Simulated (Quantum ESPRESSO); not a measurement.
# Monolayer InSe: surface electronic structure, part 2 of 2

Wanted: the bands by layer, the work function or ionisation potential, and valence spectra of monolayer InSe.

What experiments report for this system:
- Spin–orbit splitting, v1 (±3/2) to v1 (±1/2) splitting at Gamma: 400 meV (micro-ARPES; exfoliated monolayer under graphene; 100 K; Graphene-covered monolayer; splitting between valence subbands, may include more than pure spin-orbit coupling; large uncertainty). “Indirect to direct gap crossover in two-dimensional InSe revealed by ARPES”, 2019, arxiv:1901.06943.

Quantum ESPRESSO 7.5; DFT, PBEsol, plane waves, ultrasoft GBRV pseudopotentials, scalar-relativistic (the session's first sound run).

So far. Step 2 (The crystal that the slab is cut from): At this level the gap is 0.32 eV on the k-mesh of the self-consistent run, which can miss the band edges.

### Step 8. With spin–orbit coupling: planar potential

Contents of pp.in:

```
&inputpp
  prefix = 'pes'
  outdir = './tmp'
  filplot = 'v.dat'
  plot_num = 11
/
```

Contents of average.in:

```
1
v.dat
1.0
400
3
3.779
```

The run is started by

```sh
$ OMP_NUM_THREADS=1 pp.x -in pp.in > pp.out
$ OMP_NUM_THREADS=1 average.x < average.in > average.out
```

Run time: 3.5 s. Hardware: 1 MPI rank of Intel Xeon Platinum 8488C (Sapphire Rapids), shared host.

This step gave:

```yaml
ionisation_potential_upper_face: 5.973 eV
upper_vacuum_level_less_the_lowest_empty_level_kohn_sham_affinity: 4.371 eV
ionisation_potential_lower_face: 5.973 eV
```

From the valence-band maximum. The planar mean, electrostatic potential by z:

z (Å), planar mean, electrostatic potential (eV) and a bar from the least value:
```
      0.0        6.0 ##############################
      0.5        6.0 ##############################
      1.0        6.0 ##############################
      1.5        6.0 ##############################
      2.0        6.0 ##############################
      2.5        6.0 ##############################
      3.0        6.0 ##############################
      3.5        6.0 ##############################
      4.0        6.0 ##############################
      4.5        6.0 ##############################
      5.0        6.0 ##############################
      5.5        5.9 ##############################
      6.0        5.6 #############################
      6.5        4.1 ###########################
      7.0       -1.3 #################
      7.5       -7.8 #####
      8.0       -6.5 #######
      8.5       -9.1 ###
      9.0       -9.3 ##
      9.5       -1.1 #################
     10.0        2.9 ########################
     10.5        2.3 #######################
     11.0       -3.2 #############
     11.5      -10.6 
     12.0       -7.5 ######
     12.5       -7.1 ######
     13.0       -6.7 #######
     13.5        0.8 #####################
     14.0        4.8 ############################
     14.5        5.7 ##############################
     15.0        5.9 ##############################
     15.5        6.0 ##############################
     16.0        6.0 ##############################
     16.5        6.0 ##############################
     17.0        6.0 ##############################
     17.5        6.0 ##############################
     18.0        6.0 ##############################
     18.5        6.0 ##############################
     19.0        6.0 ##############################
     19.5        6.0 ##############################
     20.0        6.0 ##############################
```

### Step 9. With spin–orbit coupling

The bands are solved at chosen points on the fixed potential.

Contents of bands.in:

```
&control
  calculation = 'bands'
  prefix = 'pes'
  outdir = './tmp'
  pseudo_dir = './pp'
  verbosity = 'high'
/
&system
  ibrav = 0
  nat = 4
  ntyp = 2
  ecutwfc = 86.0
  ecutrho = 344.0
  occupations = 'smearing'
  nbnd = 74
  smearing = 'fd'
  degauss = 0.00147
  noncolin = .true.
  lspinorb = .true.
/
&electrons
  conv_thr = 2.4e-08
  mixing_beta = 0.3
  electron_maxstep = 120
  mixing_mode = 'local-TF'
  diago_full_acc = .true.
/
ATOMIC_SPECIES
Se 78.9710 Se.upf
In 114.8180 In.upf
CELL_PARAMETERS angstrom
 3.999999720 0.000000000 0.000000000
 -1.999999860 3.464099750 0.000000000
 0.000000000 0.000000000 20.357710560
ATOMIC_POSITIONS crystal
Se 0.333333330 0.666666670 0.630373120
In 0.666666670 0.333333330 0.567715500
In 0.666666670 0.333333330 0.432348150
Se 0.333333330 0.666666670 0.369729060
K_POINTS crystal
61
 0.33333333 0.33333333 0.00000000 1
 0.31666667 0.31666667 0.00000000 1
 0.30000000 0.30000000 0.00000000 1
 0.28333333 0.28333333 0.00000000 1
 0.26666667 0.26666667 0.00000000 1
 0.25000000 0.25000000 0.00000000 1
 ! [... 53 more points ...]
 0.34166667 0.31666667 0.00000000 1
 0.33333333 0.33333333 0.00000000 1
```

The run is started by

```sh
$ OMP_NUM_THREADS=1 mpirun -n 4 pw.x -nk 4 -in bands.in > bands.out
```

It took 17 min on 4 MPI ranks; 66 min of CPU time.

Numbers from this step:

```
gap on the path              : 1.592 eV
least direct gap on the path : 1.635 eV
valence top on path          : 0.0102 eV
```

The electronic bands at the labelled points (eV, zero at the valence-band maximum; v1 is the highest filled band, c1 the lowest empty one):

| point | v4 | v3 | v2 | v1 | c1 | c2 | c3 | c4 |
| --- | --- | --- | --- | --- | --- | --- | --- | --- |
| K | -1.35 | -1.30 | -1.20 | -1.10 | 2.47 | 2.49 | 3.14 | 3.28 |
| halfway | -1.46 | -1.42 | -0.16 | -0.14 | 3.08 | 3.18 | 3.27 | 3.30 |
| Γ | -0.28 | -0.28 | -0.03 | -0.03 | 1.60 | 1.60 | 2.74 | 2.74 |
| halfway | -0.98 | -0.98 | -0.09 | -0.09 | 2.80 | 2.80 | 2.83 | 2.83 |
| M | -1.43 | -1.43 | -0.97 | -0.97 | 2.22 | 2.22 | 2.36 | 2.36 |
| halfway | -1.42 | -1.37 | -1.03 | -0.98 | 2.60 | 2.61 | 2.87 | 2.96 |
| K | -1.35 | -1.30 | -1.20 | -1.10 | 2.47 | 2.49 | 3.14 | 3.28 |

The path shows an indirect gap of 1.59 eV (valence top between K and Γ, conduction bottom at Γ). The least direct gap is 1.64 eV.

### Step 10. What came out

| Property | Result |
| --- | --- |
| ionisation potential | 5.99 eV |
| electron affinity (Kohn–Sham) | 4.38 eV |

The valence top of monolayer InSe lies 5.99 eV below the vacuum and the lowest empty level 4.38 eV without spin–orbit coupling (5.97 and 4.37 eV with it). The gap on the path is indirect, from a point between K and Γ to Γ; with spin–orbit coupling it is indirect, from a point between K and Γ to Γ, 1.59 eV. The scalar-relativistic gap is 1.28 eV wider than in the crystal as given, the usual direction, since the bands that disperse along the stacking narrow in few sheets; relaxation of the sheet may add to it. No difference from the measured values is worked out, since they weren't matched one to one with these outputs. The affinity uses the Kohn–Sham gap, which is too small, so the true affinity is lower and the true ionisation potential usually higher.

[Logs are printed without paths, hosts, clocks, repeated set-up lines and the standing remarks that a program may print on its own settings, such as how far it seeks lower states.]

[Hosts, paths, dates, database ids (printed as entryN), source tags and the programs' standing remarks are cut or masked in the printed files.]

[Maps of the electrostatic potential energy from the unnamed code leave out the sawtooth potential of an applied field or a dipole correction, so their vacuum need not be flat; work functions include it.]
